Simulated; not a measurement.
# ThCl4 (I4_1/amd): V_Cl-H, q = 0, part 2 of 2

How does the lattice of ThCl4 (I4_1/amd) respond to V_Cl-H at charge 0, and which states lie at the filling edge? The model is a cell of 40 host atoms with 1 Cl taken out and 1 H put in.

Plane-wave PAW DFT, PBEsol; relaxation and single points of a defect supercell.

So far. Step 2 (Geometry, PBEsol): Neighbours of the added atoms: H40: Th7 2.35, Th4 2.38, Cl23 2.61 Å.

## Step 3: Single point

Level of this step: plane-wave PAW DFT, PBEsol; single point of a neutral defect supercell on the structure relaxed with PBEsol.

The relaxed structure is kept and the sampling changed to a 2×2×2 shifted mesh. This run also reports how far each state near the gap is spread.

The sampling is now a 2×2×2 shifted mesh.

The input, q0.point/input.yaml:

```yaml
crystal:
  checkpoint: "../q0.relax.run"
  host: checkpoint
basis:
  ecutwfc: 420
  xc_grid: 2
hamiltonian:
  xc: pbesol
kpoints:
  mp_grid: { grid: [2, 2, 2], shift: [0.5, 0.5, 0.5] }
scf:
  occupations: { method: fermi_dirac, width: 0.01 }
  max_iter: 100
output:
  forces: true
  eigenvalues: true
  charged_corrections:
    epsilon: [4.06, 4.06, 3.65]
    static_epsilon: [11.69, 11.69, 6.61]
    defect_position: [0.620679, 0.30619, 0.69381]
  eigenstates: { localisation: true }
  populations: true
  band_densities: [{ bands: [v1, v1] }, { bands: [c1, c1] }]
  write_density: true
  write_potential: true
  volumetric_format: npy
checkpoint:
  read: "../q0.relax.run"
  write: "../q0.point.run"
  compress: false
  write_wavefunctions: false
  write_every: 100000
```

Started as:

```
$ dft run input.yaml --threads 4 --pin off --max-ram 7536MiB --backend cpu --events-out ev --progress --plain --runs-dir out
```

Numbers of over 12 decimals in the logs are rounded to 6 here.

Output:

```text
[...]
crystal.checkpoint: the structure is that of <dir>, a `relax` run, at its step 11: its result, under pbesol at a charge of 0 e; 40 atoms read, 0 with a starting moment; crystal.structure_sha256 for this input is
Th: projections on atomic orbitals take those of the free atom [Xe 4f14 5d10] 5f0 6s2 6p6 6d2 7s2, of charge +0.00 (hamiltonian.pseudopotentials.projection_atoms); [...]
[...]
Crystal: 40 atoms, lattice volume = 1070.020 Å³
Basis set: ecut = 420 eV, 20853 PW (Γ), exchange–correlation on 160×160×160 points (8 copies of the dense FFT grid, shifted against one another)
Bands: 197, of which v1, the nominal top of the filled ones, is band 157 counted from 1 (156 counted from 0)
Symmetry: 1 space group operations
[...]
k-points: 4 of 8 (time reversal used)
[...]
Stability of the state it starts from, as read at its close in the unpolarized treatment: not read negative (Ritz values of 1 − χ₀K, real part plus size of imaginary part, from 1.0 to 1.5, by its mixing steps under no symmetry)
[...]
iter 1 solved again at ethr=1.20e-7 eV; its pass at ethr=3.10e-3 eV (dr2=3.76e-4 eV) is discarded
[...]
SCF iter   5: F=-137433.441248 eV  HF=-137433.441248 eV  |F-HF|=1.72e-8  |Δ(HF+E_count)|=   1.21e-7  Δρ=8.75e-7  dr2=2.03e-8  ethr=3.18e-11  ⟨swp⟩=11.2  Hψ=5437  notcnv=0
SCF 1 converged in 5 iterations: F = -137433.441248 eV  dr2 = 2.03e-8
[...]
SCF converged after 5 iterations
Free energy (F): -137433.441248 eV
[...]
Internal energy: -137433.441248 eV  (E = F + TS)
E sigma→0 (E₀):  -137433.441248 eV
Fermi energy:    5.980852 eV
[...]
--- Forces (eV/Å), atoms counted from 1 ---
  atom   1  Th    -0.00665109     0.01572589    -0.00132735
  atom   2  Th    -0.00446766     0.00548161     0.00333253
  [... 1 atom left out ...]
  atom   4  Th    -0.00571734     0.02086244    -0.00315854
  [... 2 atoms left out ...]
  atom   7  Th     0.00714156    -0.02345881    -0.01537577
  [... 4 atoms left out ...]
  atom  12  Cl     0.00353158     0.00035504     0.01591231
  [... 2 atoms left out ...]
  atom  15  Cl     0.00155787     0.00220387    -0.00058433
  [... 2 atoms left out ...]
  atom  18  Cl    -0.00617753     0.00105507    -0.00679813
  [... 4 atoms left out ...]
  atom  23  Cl    -0.00040211    -0.00737059    -0.00070758
  [... 5 atoms left out ...]
  atom  29  Cl     0.00176749     0.00064029    -0.00608357
  [... 5 atoms left out ...]
  atom  35  Cl     0.00263108     0.00886100     0.01061353
  [... 1 atom left out ...]
  atom  37  Cl    -0.00377500     0.00459952     0.00544186
  [... 2 atoms left out ...]
  atom  40  H     -0.00074917    -0.00746519     0.00449738
  max |Σ_I F_I| component: 8.03e-5 eV/Å
--- Band table (eV) ---
[...]
[... further k-points left out ...]
--- Löwdin populations: 40 sites ---
  site symbol       q [e]
     0     Th     11.2187
     1     Th     11.2020
  [... 1 atom left out ...]
     3     Th     11.2332
  [... 2 atoms left out ...]
     6     Th     11.1782
  [... 4 atoms left out ...]
    11     Cl      7.1619
  [... 2 atoms left out ...]
    14     Cl      7.1641
  [... 2 atoms left out ...]
    17     Cl      7.1724
  [... 4 atoms left out ...]
    22     Cl      7.1098
  [... 5 atoms left out ...]
    28     Cl      7.1720
  [... 5 atoms left out ...]
    34     Cl      7.1769
  [... 1 atom left out ...]
    36     Cl      7.1612
  [... 2 atoms left out ...]
    39      H      1.2348
  spilling = 0.003211 (of n_electrons = 314.000000)
--- Band densities, each state counted as filled ---
  window                                       electrons  max residual (eV)  cut levels
  bands: [v1, v1]                               2.000000             3.3e-9           0
  bands: [c1, c1]                               2.000000             3.9e-4           0
```

Run time: 51 s. Hardware: 4 threads of Arm Neoverse V1, shared host; peak memory 3.7 GiB.

Under PBEsol at a 2×2×2 shifted mesh the largest force component on this structure is 0.02 eV/Å.

States next to the filling edge at the first k-point, on the run's own zero (eigenstates.tsv). The participation number counts the atoms that a state is spread over, of 40; bands count from 0.

| spin | band | energy (eV) | occupation | participation | largest share on | share |
| --- | --- | --- | --- | --- | --- | --- |
| both | 151 | 3.606 | 2.00 | 24.9 | Cl22 | 0.08 |
| both | 152 | 3.616 | 2.00 | 20.4 | Cl20 | 0.10 |
| both | 153 | 3.649 | 2.00 | 26.9 | Cl26 | 0.09 |
| both | 154 | 3.663 | 2.00 | 23.2 | Cl21 | 0.09 |
| both | 155 | 3.858 | 2.00 | 25.1 | Cl33 | 0.08 |
| both | 156 | 4.246 | 2.00 | 3.9 | H40 | 0.48 |
| both | 157 | 7.731 | 0.00 | 9.7 | Th7 | 0.19 |
| both | 158 | 7.740 | 0.00 | 9.6 | Th7 | 0.16 |
| both | 159 | 7.752 | 0.00 | 8.6 | Th5 | 0.21 |
| both | 160 | 7.757 | 0.00 | 8.3 | Th5 | 0.20 |
| both | 161 | 7.772 | 0.00 | 10.0 | Th1 | 0.15 |

Under PBEsol at the first k-point of a 2×2×2 shifted mesh, the highest filled state is spread over 4 of 40 atoms, and the lowest empty one, 3.49 eV above it, is spread over 10 of 40 atoms.

Löwdin populations of the atoms near the centre, and their excess over far atoms of the same element, which can also hold differences between inequivalent host sites (the log counts sites from 0):

| atom | distance from the centre (Å) | electrons | excess |
| --- | --- | --- | --- |
| H40 | 0.67 | 1.235 | - |
| Th7 | 2.59 | 11.178 | -0.033 |
| Th4 | 2.80 | 11.233 | 0.022 |
| Cl35 | 2.99 | 7.177 | 0.014 |
| Cl23 | 3.27 | 7.110 | -0.053 |
| Cl12 | 3.31 | 7.162 | -0.001 |
| Cl37 | 3.33 | 7.161 | -0.002 |
| Cl18 | 3.41 | 7.172 | 0.010 |

Smooth density of the highest filled band in the bc plane at fractional x = 0.621, through the centre, with atoms of Th and Cl and H within 0.45 Å of it.

Ten steps, logarithmic in the rise over the least value, from '0' (0.00 Å⁻³) to '9' (0.47 Å⁻³), each cell a mean:
```
00000000000000000000000000000000
00000000000000000000000000000000
00000000000001221000000000000000
00000000000000233100000000000000
00000001121100123200000000000000
00000012344321001100000000000000
00000012467764200000000000000000
00000012468987420000000000000000
00000001357998642000000000000000
00000000135788642000000000000000
00000000012456531000000000000000
00000000000122211111000000000000
00000000000000123332000000000000
00000000000000123322000000000000
00000000000000000000000000000000
00000000000000000000000000000000
00000000000000000000011000000000
00000000000000000000011100000000
00000000000000000000000000000000
00000000000000000000000001100000
00000000000000000000000000100000
00000000000000000000000000000000
00000000000000000000000000000000
00000000000000000000000000000000
```
Columns run along b (11.3 Å), rows up along c (11.9 Å). Atoms in or near the plane, at fractional coordinates: Th at (0.13, 0.38), Cl at (0.95, 0.86), Cl at (0.50, 0.81), H at (0.36, 0.64).

Smooth density of the lowest empty band in the bc plane at fractional x = 0.621, through the centre, with atoms of Th and Cl and H within 0.45 Å of it.

Values in Å⁻³, 13 rows by 16 columns, each cell a mean:
```
0.00 0.00 0.00 0.00 0.00 0.00 0.00 0.00 0.00 0.00 0.00 0.00 0.00 0.00 0.00 0.00
0.00 0.00 0.00 0.00 0.00 0.00 0.00 0.00 0.00 0.00 0.00 0.00 0.00 0.00 0.00 0.00
0.00 0.00 0.00 0.00 0.00 0.00 0.00 0.00 0.00 0.00 0.00 0.00 0.00 0.00 0.00 0.00
0.00 0.00 0.00 0.00 0.00 0.00 0.00 0.00 0.00 0.00 0.00 0.00 0.00 0.00 0.00 0.00
0.00 0.00 0.00 0.00 0.00 0.00 0.00 0.00 0.00 0.00 0.00 0.00 0.00 0.00 0.00 0.00
0.00 0.00 0.00 0.00 0.00 0.00 0.00 0.00 0.00 0.00 0.00 0.00 0.00 0.00 0.00 0.00
0.00 0.01 0.00 0.00 0.00 0.00 0.01 0.02 0.00 0.00 0.00 0.00 0.00 0.00 0.00 0.00
0.01 0.09 0.08 0.02 0.00 0.00 0.00 0.01 0.02 0.01 0.00 0.00 0.00 0.00 0.00 0.00
0.01 0.05 0.10 0.03 0.00 0.00 0.00 0.00 0.01 0.00 0.00 0.00 0.00 0.00 0.00 0.00
0.00 0.00 0.01 0.01 0.00 0.00 0.00 0.00 0.00 0.00 0.00 0.00 0.00 0.00 0.00 0.00
0.00 0.00 0.00 0.00 0.00 0.00 0.00 0.00 0.00 0.00 0.00 0.00 0.00 0.00 0.00 0.00
0.00 0.00 0.00 0.00 0.00 0.00 0.00 0.00 0.00 0.00 0.00 0.00 0.00 0.00 0.00 0.00
0.00 0.00 0.00 0.00 0.00 0.00 0.00 0.00 0.00 0.00 0.00 0.00 0.00 0.00 0.00 0.00
```
Columns run along b (11.3 Å), rows up along c (11.9 Å). Atoms in or near the plane, at fractional coordinates: Th at (0.13, 0.38), Cl at (0.95, 0.86), Cl at (0.50, 0.81), H at (0.36, 0.64).

Valence density in the bc plane at fractional x = 0.621, through the centre, with atoms of Th and Cl and H within 0.45 Å of it. It is the smooth field of the valence electrons, not physical close to the nuclei.

Ten even steps from '0' (0.0 e/Å³) to '9' (1.7 e/Å³), each cell a mean:
```
00000000000000000001121000012210
10000000000001111000111100136863
51000000000002566310011110138858
94100000000001599841001111115856
84100000000000269973100122111378
22100000000000014553100012110012
00000000000000000111000011210000
00000000001321000000000013431000
00000000001342000000000014775200
00000000000122100000000002688520
00000000000011110000000000246521
11100000000012321111000000012221
24553100000012443211100000000001
27888620001111233211100000000000
15854773112443211110000000000000
12685685213587421000010000000111
11147875211368631000123310000112
11001232100123421000137863100011
00000011100000110000026998310000
00000001110000000000002587410000
00000001121000000000000123210000
00000000111100000000000000000000
00000000000000000000000000000000
00000000000000000001110000000000
```
Columns run along b (11.3 Å), rows up along c (11.9 Å). Atoms in or near the plane, at fractional coordinates: Th at (0.13, 0.38), Cl at (0.95, 0.86), Cl at (0.50, 0.81), H at (0.36, 0.64).

From the caveats of place-levels on the PBEsol run of this state at a 2×2×2 shifted mesh, each cut to its opening words:

- charge 0: the far atoms show a dipole or second moment of the defect's charge, for which the correction takes or leaves out 0.19 eV: further moments aren't read, and the [...]
- charge 0: its displacements don't fall off away from the defect: farther atoms stand 0.096 Å off the host's places

## Step 4: Summary of results

```json
{
  "charge": "0",
  "total moment": "none, the run has no spin polarisation",
  "energy gained in the first finished relaxation of this state as set up": "1.46 eV, from the start as set up",
  "largest displacement from the places given at the start": "0.95 Å",
  "atoms nearest to the centre": "H 0.67, Th 2.59, Th 2.80, Cl 2.99, Cl 3.27, Cl 3.31, Cl 3.33 Å",
  "highest filled state at the first k-point": "spread over 4 of 40 atoms",
  "lowest empty state at the first k-point": "3.49 eV above it, spread over 10 of 40 atoms"
}
```

**Reading.** At charge 0 the cell relaxes by 1.46 eV from its start (a figure that depends in part on that start) in its first finished relaxation; after the last one (PBEsol) atoms stand up to 0.95 Å from the places given at the start; at the first k-point the highest filled state is spread over 4 of 40 atoms and the lowest empty one lies 3.49 eV above it. place-levels (PBEsol) holds charge 0 at 0 μB (lowest) and 2 μB (3.08 eV over the lowest), and puts (+1/0) at 0.54 eV above the valence top, with a gap of 3.72 eV. The energy fell by 1.464 eV from the randomly displaced start; against the sites as typed, H40 ends farthest off, by 0.95 Å, once the mean shift is taken out. Limits: PBEsol makes the gap too small and tends to spread out bound carriers; spin–orbit coupling, which can matter with heavy atoms, is left out.

[Logs are printed without paths, hosts, clocks, repeated set-up lines and the standing remarks that a program may print on its own settings, such as how far it seeks lower states.]

[Hosts, paths, dates, database ids (printed as entryN), source tags and the programs' standing remarks are cut or masked in the printed files.]

[A defect's name tells the site on which it was built; relaxed atoms can leave that site.]

[For some hosts the program warned that the k-mesh of the response run may be too coarse for force constants and the static dielectric constant; such warnings are not shown here.]
